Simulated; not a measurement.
Consider Bi2Te2Se (R-3m).

```cif
data_structure
_symmetry_space_group_name_H-M 'P 1'
_symmetry_Int_Tables_number 1
_cell_length_a 10.3030
_cell_length_b 10.3030
_cell_length_c 10.3030
_cell_angle_alpha 24.128
_cell_angle_beta 24.128
_cell_angle_gamma 24.128
_cell_volume 160.60
loop_
_atom_site_label
_atom_site_type_symbol
_atom_site_fract_x
_atom_site_fract_y
_atom_site_fract_z
_atom_site_occupancy
Bi1 Bi 0.60583 0.60583 0.60583 1
Bi2 Bi 0.39417 0.39417 0.39417 1
Te3 Te 0.21441 0.21441 0.21441 1
Te4 Te 0.78559 0.78559 0.78559 1
Se5 Se 0.00000 0.00000 0.00000 1
```

Geometry: measured lattice cell, ions relaxed with r2SCAN; the structure entry is the Materials Project's. The runs that relaxed it are not among those shown. Spin-orbit coupling is left out unless a run names it. PAW set soft_2, made with PBE.

Gaps computed with an electronic-structure code without a self-energy: r2SCAN 0.35 eV, r2SCAN+SOC 0.34 eV and PBE0 0.98 eV.

**Question.** Estimate the G0W0@r2SCAN gap with 4×4×4 mesh, 955 empty bands, screening to 190 eV, default PAW files.

About 0.51 eV: on its mesh the run moves the gap from 0.35 eV by +0.16 eV. Among the scalar-relativistic levels given, r2SCAN is nearest (−0.16 eV). Bands and cutoff are finite, so the gap is not at the basis limit. The miss can reach some tenths of an eV and take either sign; the mesh is an error of its own. The RPA ε∞ on this mesh reaches over 25; with a narrow direct gap a coarse mesh can overstate it, and the correction is then too small. The many-body steps are scalar-relativistic: spin-orbit coupling is not in them.

Measured cost of this study's runs, whether or not they are used above (Bi2Te2Se, 5 atoms), all on 1 × NVIDIA H100 80GB HBM3 (shared by up to 6 runs) with 3 threads of AMD EPYC 7R13 (Zen 3), shared host:

| run | level | k-mesh | cutoff | empty bands | screening cutoff | frequencies | wall time |
| --- | --- | --- | --- | --- | --- | --- | --- |
| SCF and bands | r2SCAN | 6×6×6 | 500 eV | – | – | – | 16 s |
| G0W0 | r2SCAN | 4×4×4 | 500 eV | 955 | 190 eV | contour deformation | 2.5 min |
| SCF and bands | r2SCAN, spin-orbit | 6×6×6 | 500 eV | – | – | – | 18 s |
| SCF and bands | PBE0 | 4×4×4 | 420 eV | – | – | – | 29 s |

[Paths, hosts, dates, memory and timing lines, banners, echoed tables and standing remarks are left out of the program output.]

[Logs are printed without paths, hosts, clocks, repeated set-up lines and the standing remarks that a program may print on its own settings, such as how far it seeks lower states.]

[Runs of the session that timed out or met a known fault of the program may be left out.]

[Cells called generated may have been cut or substituted from an entry of the Crystallography Open Database or the Materials Project.]

[Hosts, paths, dates, database ids (printed as entryN), source tags and the programs' standing remarks are cut or masked in the printed files.]
